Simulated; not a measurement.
**Ge (Fd-3m, 2 atoms in the cell): zone-centre modes against carrier density**

Aim: how far do free carriers move the optical modes of Ge (Fd-3m, 2 atoms in the cell)?

Method: DFT LDA, scalar-relativistic, plane waves, PAW; PAW set soft_1.

### 1. The starting structure

The structure is cubic, space group Fd-3m (No. 227). The conventional cell has a = 5.658 Å, b = 5.658 Å, c = 5.658 Å, α = 90.00°, β = 90.00°, γ = 90.00°. Nearest to Ge lie 4 Ge at 2.45 Å.

### 2. Relaxation

The cell and atoms are relaxed, since residual forces and stress would shift the frequencies.

input.yaml

```yaml
crystal:
  lattice:
    - [0.0, 2.82891, 2.82891]
    - [2.82891, 0.0, 2.82891]
    - [2.82891, 2.82891, 0.0]
  atoms:
    - { symbol: Ge, position: [0.5, 0.5, 0.5] }
    - { symbol: Ge, position: [0.75, 0.75, 0.75] }
kpoints:
  mp_grid: { grid: [14, 14, 14] }
hamiltonian:
  xc: lda
  pseudopotentials: { kind: paw, paw: { folder: soft_1 }, xc_functional: pbe }
scf:
  occupations: { method: gaussian, width: 0.1 }
output:
  forces: true
  stress: true
  eigenvalues: true
relax:
  adjacent_minimum: "off"
  f_tol: 0.005
  max_steps: 80
  cell: { stress_tol: 0.05 }
```

Command:

```bash
$ dft run input.yaml --threads 4 --pin off --max-ram 16384MiB --backend cpu --events-out ev --progress --plain --runs-dir out
```

Numbers of over 12 decimals in the logs are rounded to 6 here.

What it wrote:

```text
Engine: dft, aarch64-unknown-linux-gnu
Pseudopotentials: kind: paw
Pseudopotential: Ge, paw, valence charge 14, recommended cutoff 420 eV (normal), soft_1/Ge.paw
Functional definition: SPW92
  exchange = slater_x
  correlation = pw_c
Crystal: 2 atoms, lattice volume = 45.278 Å³
Basis set: ecut = 420 eV, 893 PW (Γ)
Bands: 18, of which v1, the nominal top of the filled ones, is band 14 counted from 1 (13 counted from 0)
Symmetry: 48 space group operations
Space group: Fd-3m (ITA 227), of the structure as read, at distance tolerance 3.6e-5 Å
k-points: 104 of 2744
Non-local potential: Ge, projectors of the file, l = 0: 2, l = 1: 2, l = 2: 3, l = 3: 1
PAW form: soft (Blöchl's): semilocal exchange-correlation on the pseudo side does not see the compensation charge
PAW frozen core: Ge, regenerated for the run's functional, and the local potential with it (the file was generated under x = pbe(κ = 0.804, μ = 0.219515), c = pbe(β = 0.066725))
PAW one-centre angular grid: Ge, 590 points (default); XC on 64 Gauss nodes
Initial density: superposition of atomic densities (chi_scale 0.1, normalization cell)
Initial wavefunctions: pseudopotential atomic-orbital guess
Functional: x = slater, c = lda
SCF iter   1: F=—  HF=-8431.583315 eV  |F-HF|=—  |Δ(HF+E_count)|=         —  Δρ=3.46e-2  dr2=4.97e-1  ethr=3.10e-3  ⟨swp⟩=5.6  Hψ=8832  notcnv=0
preconditioner: auto → none  [insulator: Δε(μ)=0.189 eV  Ē_g=23.401 eV  σ=0.100 eV  W_gap=0.71  n_scr=14 (ndim 8)  ℏωp=29.2 eV  f_vac=0.000  D(μ)=0.02/eV (n_scr^D=0)  ε∞_Penn≈2.6]
SCF iter   2: F=—  HF=-8431.465386 eV  |F-HF|=—  |Δ(HF+E_count)|=   1.18e-1  Δρ=1.57e-2  dr2=8.10e-2  ethr=1.77e-3  ⟨swp⟩=2.0  Hψ=3115  notcnv=0
SCF iter   3: F=—  HF=-8431.450982 eV  |F-HF|=—  |Δ(HF+E_count)|=   1.44e-2  Δρ=2.20e-3  dr2=5.58e-4  ethr=2.89e-4  ⟨swp⟩=2.0  Hψ=2703  notcnv=0
SCF iter   4: F=—  HF=-8431.451177 eV  |F-HF|=—  |Δ(HF+E_count)|=   1.95e-4  Δρ=4.87e-4  dr2=8.31e-5  ethr=1.99e-6  ⟨swp⟩=2.0  Hψ=3071  notcnv=0
SCF iter   5: F=—  HF=-8431.450957 eV  |F-HF|=—  |Δ(HF+E_count)|=   2.20e-4  Δρ=5.67e-5  dr2=7.63e-7  ethr=2.97e-7  ⟨swp⟩=2.0  Hψ=3331  notcnv=0
SCF iter   6: F=—  HF=-8431.450954 eV  |F-HF|=—  |Δ(HF+E_count)|=   3.09e-6  Δρ=3.70e-5  dr2=3.07e-7  ethr=3.57e-10  ⟨swp⟩=6.2  Hψ=8752  notcnv=0
SCF iter   7: F=-8431.450954 eV  HF=-8431.450954 eV  |F-HF|=1.15e-8  |Δ(HF+E_count)|=   3.22e-7  Δρ=4.73e-6  dr2=4.40e-9  ethr=3.57e-10  ⟨swp⟩=3.0  Hψ=7085  notcnv=0
SCF 1 converged in 7 iterations: F = -8431.450954 eV  dr2 = 4.40e-9
  greatest PAW one-centre occupation: 0.998 electrons in one spin orbital (limit 2), on the Ge atom at site 1 (counted from 0), in its partial waves of l = 2
relax step   1: F+E_penalty+E_count = -8431.45095365 eV  Δ(F+E_penalty+E_count) = +0.000e0 eV  max|allowed force component| = 9.252e-18 eV/Å  Δτ_max = 0.0000 Å  P = -1.315 GPa  Ω = 45.278 Å³  (7 SCF iters, dr2 threshold 1.00e-7 eV, accepted)
Crystal: 2 atoms, lattice volume = 44.578 Å³
Initial density: handed on by an earlier stage of this run
Initial wavefunctions: those handed on with the density
iter 1 solved again at ethr=1.26e-6 eV; its pass at ethr=3.10e-3 eV (dr2=3.53e-4 eV) is discarded
SCF iter   1: F=—  HF=-8431.454648 eV  |F-HF|=—  |Δ(HF+E_count)|=         —  Δρ=7.81e-4  dr2=3.33e-4  ethr=1.26e-6  ⟨swp⟩=2.0  Hψ=10743  notcnv=0
preconditioner: auto → Kerker (q_TF=auto, 2.525 Å⁻¹)  [metal: Δε(μ)=0.099 eV  Ē_g=23.561 eV  σ=0.100 eV  W_gap=0.48  n_scr=14 (ndim 8)  ℏωp=29.4 eV  f_vac=0.055  D(μ)=0.04/eV (n_scr^D=0)]
SCF iter   2: F=—  HF=-8431.454601 eV  |F-HF|=—  |Δ(HF+E_count)|=   4.65e-5  Δρ=5.27e-4  dr2=1.75e-4  ethr=1.19e-6  ⟨swp⟩=1.0  Hψ=1872  notcnv=0
SCF iter   3: F=—  HF=-8431.454564 eV  |F-HF|=—  |Δ(HF+E_count)|=   3.75e-5  Δρ=1.34e-4  dr2=1.44e-5  ethr=6.25e-7  ⟨swp⟩=2.3  Hψ=2269  notcnv=0
SCF iter   4: F=—  HF=-8431.454560 eV  |F-HF|=—  |Δ(HF+E_count)|=   4.02e-6  Δρ=8.48e-5  dr2=3.30e-6  ethr=5.13e-8  ⟨swp⟩=2.0  Hψ=3329  notcnv=0
SCF iter   5: F=-8431.454561 eV  HF=-8431.454561 eV  |F-HF|=1.05e-8  |Δ(HF+E_count)|=   8.03e-7  Δρ=1.37e-5  dr2=7.78e-8  ethr=7.14e-10  ⟨swp⟩=3.3  Hψ=7864  notcnv=0
SCF 2 converged in 5 iterations: F = -8431.454561 eV  dr2 = 7.78e-8
relax step   2: F+E_penalty+E_count = -8431.45456057 eV  Δ(F+E_penalty+E_count) = -3.607e-3 eV  max|allowed force component| = 5.869e-17 eV/Å  Δτ_max = 0.0000 Å  P = -0.258 GPa  Ω = 44.578 Å³  energy of the carried Pulay correction = +1.351e-4 eV  (5 SCF iters, dr2 threshold 2.00e-7 eV, accepted)
Crystal: 2 atoms, lattice volume = 44.410 Å³
iter 1 solved again at ethr=8.45e-8 eV; its pass at ethr=3.10e-3 eV (dr2=2.36e-5 eV) is discarded
SCF iter   1: F=—  HF=-8431.454730 eV  |F-HF|=—  |Δ(HF+E_count)|=         —  Δρ=1.92e-4  dr2=2.14e-5  ethr=8.45e-8  ⟨swp⟩=2.0  Hψ=10513  notcnv=0
preconditioner: auto → none  [insulator: Δε(μ)=0.108 eV  Ē_g=23.575 eV  σ=0.100 eV  W_gap=0.52  n_scr=14 (ndim 8)  ℏωp=29.5 eV  f_vac=0.058  D(μ)=0.04/eV (n_scr^D=0)  ε∞_Penn≈2.6]
SCF iter   2: F=—  HF=-8431.454725 eV  |F-HF|=—  |Δ(HF+E_count)|=   5.21e-6  Δρ=8.41e-5  dr2=3.20e-6  ethr=7.63e-8  ⟨swp⟩=1.6  Hψ=1989  notcnv=0
SCF iter   3: F=-8431.454725 eV  HF=-8431.454725 eV  |F-HF|=1.04e-7  |Δ(HF+E_count)|=   3.65e-7  Δρ=2.15e-5  dr2=6.43e-8  ethr=5.97e-10  ⟨swp⟩=3.2  Hψ=7776  notcnv=0
SCF 3 converged in 3 iterations: F = -8431.454725 eV  dr2 = 6.43e-8
relax step   3: F+E_penalty+E_count = -8431.45472465 eV  Δ(F+E_penalty+E_count) = -1.641e-4 eV  max|allowed force component| = 5.031e-17 eV/Å  Δτ_max = 0.0000 Å  P = +0.009 GPa  Ω = 44.410 Å³  energy of the carried Pulay correction = +1.678e-4 eV  (3 SCF iters, dr2 threshold 1.67e-7 eV, accepted)
Initial wavefunctions: pseudopotential atomic-orbital guess (no wavefunctions were taken with the density)
iter 1 solved again at ethr=2.02e-7 eV; its pass at ethr=3.10e-3 eV (dr2=5.66e-5 eV) is discarded
SCF iter   1: F=—  HF=-8431.454556 eV  |F-HF|=—  |Δ(HF+E_count)|=         —  Δρ=2.24e-5  dr2=5.01e-8  ethr=2.02e-7  ⟨swp⟩=2.4  Hψ=12988  notcnv=0
preconditioner: auto → none  [insulator: Δε(μ)=0.107 eV  Ē_g=23.574 eV  σ=0.100 eV  W_gap=0.52  n_scr=14 (ndim 8)  ℏωp=29.5 eV  f_vac=0.059  D(μ)=0.04/eV (n_scr^D=0)  ε∞_Penn≈2.6]
SCF iter   2: F=—  HF=-8431.454558 eV  |F-HF|=—  |Δ(HF+E_count)|=   1.94e-6  Δρ=1.03e-5  dr2=2.19e-8  ethr=1.79e-10  ⟨swp⟩=2.0  Hψ=3332  notcnv=0
SCF iter   3: F=—  HF=-8431.454558 eV  |F-HF|=—  |Δ(HF+E_count)|=   2.55e-9  Δρ=4.66e-6  dr2=3.11e-9  ethr=7.81e-11  ⟨swp⟩=2.8  Hψ=3507  notcnv=0
SCF iter   4: F=—  HF=-8431.454558 eV  |F-HF|=—  |Δ(HF+E_count)|=  5.24e-10  Δρ=4.38e-7  dr2=3.35e-11  ethr=1.11e-11  ⟨swp⟩=2.8  Hψ=3462  notcnv=0
SCF iter   5: F=-8431.454558 eV  HF=-8431.454558 eV  |F-HF|=1.82e-12  |Δ(HF+E_count)|=  1.46e-11  Δρ=3.64e-8  dr2=2.01e-13  ethr=1.00e-12  ⟨swp⟩=5.0  Hψ=7057  notcnv=0
SCF 4 converged in 5 iterations: F = -8431.454558 eV  dr2 = 2.01e-13
relax step   4: F+E_penalty+E_count = -8431.45455762 eV  Δ(F+E_penalty+E_count) = +1.670e-4 eV  max|allowed force component| = 3.701e-17 eV/Å  Δτ_max = 0.0000 Å  P = +0.008 GPa  Ω = 44.410 Å³  stress off target by 7.99e-3 GPa  SCF on the basis re-selected at this cell (its energy is not comparable with the rows above)  (5 SCF iters)
basis re-selected at this cell: Δ(F+E_penalty+E_count) = +1.670e-4 eV, ΔP = -0.001 GPa vs the last step (what re-selecting the basis moved, of the pressure what is left beyond the Pulay correction that the steps carried, after the strain that the cell walked since its last selection, with what the two solves' SCF thresholds leave and, on support functions, any second-order correction that the steps lacked; it is no m [...]
SCF converged after 5 iterations
Free energy (F): -8431.454558 eV
Harris-Foulkes:  -8431.454558 eV  (|F-HF|=1.82e-12)
Internal energy: -8431.454346 eV  (E = F + TS)
E sigma→0 (E₀):  -8431.454452 eV
Entropy (-TS):   -0.000211 eV (-0.106 meV/atom)
Fermi energy:    8.511995 eV
--- Per-component energies (eV) ---
  E_band       = -305.035524
  E_kinetic    = 187.155336
  E_local      = -4483.568786  (includes V_loc(G=0)·N_el)
  E_nonlocal   = 442.109621
  E_hartree    = 2135.896763
  E_xc         = -143.191287
  E_vxc        = -131.725126  (∫ρ·V_xc dr)
  E_paw        = -3869.139440  (= ΣΔE_a)
  E_vpaw       = -590.800098  (= ΣTr[D̂ρ^β])
  E_aug_tail   = 0.000030  (compensation charges beyond the density's cutoff)
  E_ewald      = -2704.533236
  E_core_change = 3.816653  (= ΣΔE_core)
  E_smearing   = -0.000211  (= −TS)
  E_closure    = 0.000000  (closes the sum)
  Σ components = -8431.454558   (vs F -8431.454558, Δ=0.00e0)
--- Forces (eV/Å), atoms counted from 1 ---
  atom   1  Ge    -0.00000000    -0.00000000    -0.00000000
  atom   2  Ge     0.00000000     0.00000000     0.00000000
  max |Σ_I F_I| component: 3.70e-17 eV/Å
--- Stress (GPa, compression-positive) ---
        0.007987       0.000000       0.000000
        0.000000       0.007987       0.000000
        0.000000      -0.000000       0.007987
  P = ⅓ Tr σ = 0.0080 GPa (0.080 kbar)
--- Band table (eV; the first three rows and the last of 104) ---
  k-point 0: bands = [... 10 lower, -4.4755, 8.4767, 8.4858, 8.4858, 8.4858, 11.0224, 11.0224, 11.0224]
  k-point 1: bands = [... 10 lower, -4.4121, 7.1506, 8.3562, 8.3562, 9.3625, 11.1943, 11.1943, 11.3005]
  k-point 2: bands = [... 10 lower, -4.2234, 5.7293, 8.0610, 8.0610, 9.4592, 11.5857, 11.5857, 12.2359]
  k-point 103: bands = [... 10 lower, -0.4280, -0.4280, 4.5128, 4.5128, 12.1310, 12.1310, 13.8650, 13.8650]
--- Relaxed structure (3 steps of the walk, 3 accepted, 1 SCFs on fresh bases) ---
  F+E_penalty+E_count = -8431.45455762 eV   max|allowed force component| = 3.701e-17 eV/Å   (the final SCF, on the basis selected at the relaxed cell)
  cell:  # Å, volume = 44.4098 Å³
    - [0, 2.810711, 2.810711]
    - [2.810711, 0, 2.810711]
    - [2.810711, 2.810711, 0]
  atoms:
    - { symbol: Ge, position: [0.500000, 0.500000, 0.500000] }
    - { symbol: Ge, position: [0.750000, 0.750000, 0.750000] }
```

Wall time 4.2 s (4 threads of Arm Neoverse V2, shared host); peak memory 0.38 GiB; 16 s of CPU time.

The steps of the relaxation:

```tsv
step	energy less that of the first step (eV)	largest force component (eV/Å)	pressure (GPa)	volume (Å³)
1	0.0000	0.0000	-1.32	45.28
2	-0.0036	0.0000	-0.26	44.58
3	-0.0038	0.0000	0.01	44.41
4*	-0.0036	0.0000	0.01	44.41
```

Relaxation steps marked * repeat the geometry before them on a plane-wave basis chosen anew for their cell, so energy and pressure can jump there.

The run keeps the 48 symmetry operations that it works with, so distortions that break them were not tested.

```tsv
conventional cell, symmetrised	before	after	change
a (Å)	5.658	5.621	-0.6 %
b (Å)	5.658	5.621	-0.6 %
c (Å)	5.658	5.621	-0.6 %
volume (Å³/atom)	22.64	22.20	-1.9 %
```

Final coordinates:

```
Ge
1.0
     0.00000    2.81071    2.81071
     2.81071    0.00000    2.81071
     2.81071    2.81071    0.00000
Ge
2
Direct
  0.50000 0.50000 0.50000
  0.75000 0.75000 0.75000
```

This step gave:

- pressure: 0.007987 GPa
- volume per atom: 22.20 Å³
- gap on the k-mesh: 0 eV

In this step the volume went from 22.64 to 22.20 Å³/atom.

### 3. Tight relaxation

Phonons need small forces and stress, so the relaxation is finished with tight tolerances on 16×16×16 k points.

input.yaml, the sections that differ from step 2:

```yaml
crystal:
  lattice:
    - [0.0, 2.8107113432, 2.8107113432]
    - [2.8107113432, 0.0, 2.8107113432]
    - [2.8107113432, 2.8107113432, 0.0]
  atoms:
    - { symbol: Ge, position: [0.5, 0.5, 0.5] }
    - { symbol: Ge, position: [0.75, 0.75, 0.75] }
kpoints:
  mp_grid: { grid: [16, 16, 16] }
scf:
  occupations: { method: methfessel_paxton, width: 0.2 }
relax:
  adjacent_minimum: "off"
  f_tol: 0.001
  max_steps: 60
  cell: { stress_tol: 0.01 }
# hamiltonian, output: as in step 2
```

What it wrote:

```text
[...]
Crystal: 2 atoms, lattice volume = 44.410 Å³
Basis set: ecut = 420 eV, 893 PW (Γ)
Bands: 18, of which v1, the nominal top of the filled ones, is band 14 counted from 1 (13 counted from 0)
Symmetry: 48 space group operations
[...]
k-points: 145 of 4096
[...]
k-point 144: bands = [... 10 lower, -0.4227, -0.4227, 4.4782, 4.4782, 12.8043, 12.8043, 13.1488, 13.1488]
--- Relaxed structure (1 steps of the walk, 1 accepted, 1 SCFs on fresh bases) ---
[...]
cell:  # Å, volume = 44.4098 Å³
    - [0.0, 2.8107113432, 2.8107113432]
    - [2.8107113432, 0.0, 2.8107113432]
    - [2.8107113432, 2.8107113432, 0.0]
  atoms:
    - { symbol: Ge, position: [0.5, 0.5, 0.5] }
    - { symbol: Ge, position: [0.75, 0.75, 0.75] }
[key lines of the parts left out:]
SCF converged after 5 iterations
Free energy (F): -8431.454709 eV
Fermi energy:    8.513961 eV
P = ⅓ Tr σ = 0.0089 GPa (0.089 kbar)
```

It took 3.2 s on 4 threads; peak memory 0.4 GiB.

Little changed from the start: no atom moved by 0.005 Å and no cell edge by 0.1 %.

Numbers from this step:

```yaml
pressure: 0.008861 GPa
```

The forces vanish by symmetry and the pressure is 0.009 GPa, within the tolerances set. The cell now holds 22.20 Å³/atom.

### 4. Ground state of a member: no carriers

The cell of the neutral crystal is kept with no carriers. The bands are sampled on 30×30×30 points with Fermi-Dirac filling of 0.03 eV.

input.yaml, the sections that differ from step 3:

```yaml
kpoints:
  mp_grid: { grid: [30, 30, 30] }
scf:
  occupations: { method: fermi_dirac, width: 0.03 }
# crystal, hamiltonian, output: as in step 3
# relax: removed
```

What it wrote:

```text
[...]
Crystal: 2 atoms, lattice volume = 44.410 Å³
Basis set: ecut = 420 eV, 893 PW (Γ)
Bands: 18, of which v1, the nominal top of the filled ones, is band 14 counted from 1 (13 counted from 0)
Symmetry: 48 space group operations
[...]
k-points: 752 of 27000
[...]
SCF iter   1: F=—  HF=-8431.592170 eV  |F-HF|=—  |Δ(HF+E_count)|=         —  Δρ=3.54e-2  dr2=5.09e-1  ethr=3.10e-3  ⟨swp⟩=6.0  Hψ=63248  notcnv=0
[...]
SCF iter   7: F=-8431.455109 eV  HF=-8431.455109 eV  |F-HF|=1.00e-8  |Δ(HF+E_count)|=   3.08e-7  Δρ=4.61e-6  dr2=4.10e-9  ethr=3.57e-10  ⟨swp⟩=3.0  Hψ=51163  notcnv=0
SCF 1 converged in 7 iterations: F = -8431.455109 eV  dr2 = 4.10e-9
[...]
SCF converged after 7 iterations
Free energy (F): -8431.455109 eV
[...]
Internal energy: -8431.455068 eV  (E = F + TS)
E sigma→0 (E₀):  -8431.455089 eV
Entropy (-TS):   -0.000041 eV (-0.020 meV/atom)
Fermi energy:    8.538540 eV
[...]
--- Stress (GPa, compression-positive) ---
        0.006326      -0.000000       0.000000
       -0.000000       0.006326      -0.000000
        0.000000       0.000000       0.006326
  P = ⅓ Tr σ = 0.0063 GPa (0.063 kbar)
--- Band table (eV; the first three rows and the last of 752) ---
  k-point 0: bands = [... 10 lower, -4.4756, 8.4766, 8.4857, 8.4857, 8.4857, 11.0223, 11.0223, 11.0223]
  k-point 1: bands = [... 10 lower, -4.4618, 7.8855, 8.4557, 8.4557, 8.9851, 11.0621, 11.0621, 11.0746]
  k-point 2: bands = [... 10 lower, -4.4203, 7.2441, 8.3717, 8.3717, 9.3294, 11.1735, 11.1735, 11.2604]
  k-point 751: bands = [... 10 lower, -0.4239, -0.4239, 4.4858, 4.4858, 12.5482, 12.5482, 13.4143, 13.4143]
```

It took 7.2 s on 4 threads; peak memory 0.71 GiB.

In the SCF lines HF is the Harris–Foulkes energy and dr2 the Hartree energy of the density residual, in eV; the loop may stop once dr2 is under the threshold and the program's other checks hold. Hψ counts applications of the Hamiltonian.

The forces vanish by symmetry.

### 5. Zone-centre modes of the member: no carriers

Phonons follow from the second derivative of the energy, found here by linear response.

The zone-centre modes follow for no carriers.

input.yaml, as its differences from that of step 4:

```diff
@@ -16,4 +16,4 @@
 output:
-  forces: true
-  stress: true
   eigenvalues: true
+phonons:
+  method: dfpt
```

What it wrote:

```text
zone centre: on kpoints.mp_grid the ground state, and the responses unless they are solved on pairs of k-points, stand on 1992 of the mesh's 27000 k-points, reduced under 8 symmetry operations, with k and −k counted as one. Each operation leaves every solved displacement unchanged or reverses it
[...]
Crystal: 2 atoms, lattice volume = 44.410 Å³
Basis set: ecut = 420 eV, 893 PW (Γ), exchange–correlation on 64×64×64 points (8 copies of the dense FFT grid, shifted against one another)
Bands: 18, of which v1, the nominal top of the filled ones, is band 14 counted from 1 (13 counted from 0)
Symmetry: 48 space group operations
k-points: 1992 of 27000 (irreducible under 8 space group operations, time reversal used)
[...]
SCF iter   1: F=—  HF=-8431.592166 eV  |F-HF|=—  |Δ(HF+E_count)|=         —  Δρ=3.54e-2  dr2=5.09e-1  ethr=3.10e-3  ⟨swp⟩=6.0  Hψ=167779  notcnv=0
[...]
SCF iter   8: F=-8431.455109 eV  HF=-8431.455109 eV  |F-HF|=1.82e-12  |Δ(HF+E_count)|=   4.14e-9  Δρ=1.16e-7  dr2=3.31e-12  ethr=1.00e-12  ⟨swp⟩=4.2  Hψ=191759  notcnv=0
SCF 1 converged in 8 iterations: F = -8431.455109 eV  dr2 = 3.31e-12
[...]
DFPT response loops at Γ: preconditioner auto → Kerker (q_TF=auto, 2.526 Å⁻¹) (partly filled bands, converged f_vac=0.055); β = 1.00, the filter's whole step (`scf.mixing.beta` (0.50) is not read by the response loops under this deck's `scf.mixing.preconditioner`; to damp them name `kerker` or `kerker_dos`, under which they read `scf.mixing.beta`, and type it under 1.00, their step now; both keys bind the ground state too); Broyden in place of MSR1
SCF converged after 8 iterations
Free energy (F): -8431.455109 eV
[...]
Internal energy: -8431.455069 eV  (E = F + TS)
E sigma→0 (E₀):  -8431.455089 eV
Entropy (-TS):   -0.000041 eV (-0.020 meV/atom)
Fermi energy:    8.538549 eV
[...]
--- Band table (eV; the first three rows and the last of 1992) ---
  k-point 0: bands = [... 10 lower, -4.4756, 8.4767, 8.4857, 8.4857, 8.4857, 11.0223, 11.0223, 11.0223]
  k-point 1: bands = [... 10 lower, -4.4617, 7.8855, 8.4557, 8.4557, 8.9851, 11.0621, 11.0621, 11.0746]
  k-point 2: bands = [... 10 lower, -4.4203, 7.2441, 8.3717, 8.3717, 9.3294, 11.1735, 11.1735, 11.2604]
  k-point 1991: bands = [... 10 lower, -0.4239, -0.4239, 4.4858, 4.4858, 12.5482, 12.5482, 13.4143, 13.4143]
--- Phonons (Γ-DFPT): 1 representative perturbation + reference, on 1992 of 27000 k-points (Σ response iterations 3) ---
  k mesh reduced under 8 symmetry operations, with k and −k counted as one. Each operation leaves every solved displacement unchanged or reverses it
  ASR residual: 7.852e-5 → 0.000e0 eV/Å²; symmetrization residual: 2.624e-12 eV/Å²
  ASR residual per site (eV/Å²): 7.85e-5 7.85e-5
  Γ frequencies (cm⁻¹): 0.00 0.00 0.00 292.82 292.82 292.82
  non-analytic LO–TO correction: not included (Born effective charges unavailable; polar crystals: no LO–TO splitting at Γ)
```

Wall time 75 s (4 threads); peak memory 4.5 GiB.

Numbers from this step:

| Quantity | Value |
| --- | --- |
| sum-rule residual before enforcement | 7.85e-5 eV/Å² |
| point group | m-3m |
| highest optical mode at the zone centre (no LO-TO term) | 292.8 cm⁻¹ |
| lowest optical zone-centre mode | 292.8 cm⁻¹ |

Patterns of degenerate modes are one choice out of their space. Modes at Γ:

```tsv
mode	frequency (cm⁻¹)	symmetry
1	0.0	acoustic
2	0.0	acoustic
3	0.0	acoustic
4	292.8	T2g
5	292.8	T2g
6	292.8	T2g
```

Displacements in mode 6 (292.8 cm⁻¹), the largest set to 1:
```
Ge1  0.00  0.00  1.00
Ge2  0.00  0.00 -1.00
```

The optical mode lies at 292.8 cm⁻¹.

The highest mode in this list at Γ lies at 292.8 cm⁻¹.

[end of part 1 of 2]

[Logs are printed without paths, hosts, clocks, repeated set-up lines and the standing remarks that a program may print on its own settings, such as how far it seeks lower states.]

[Hosts, paths, dates, database ids (printed as entryN), source tags and the programs' standing remarks are cut or masked in the printed files.]
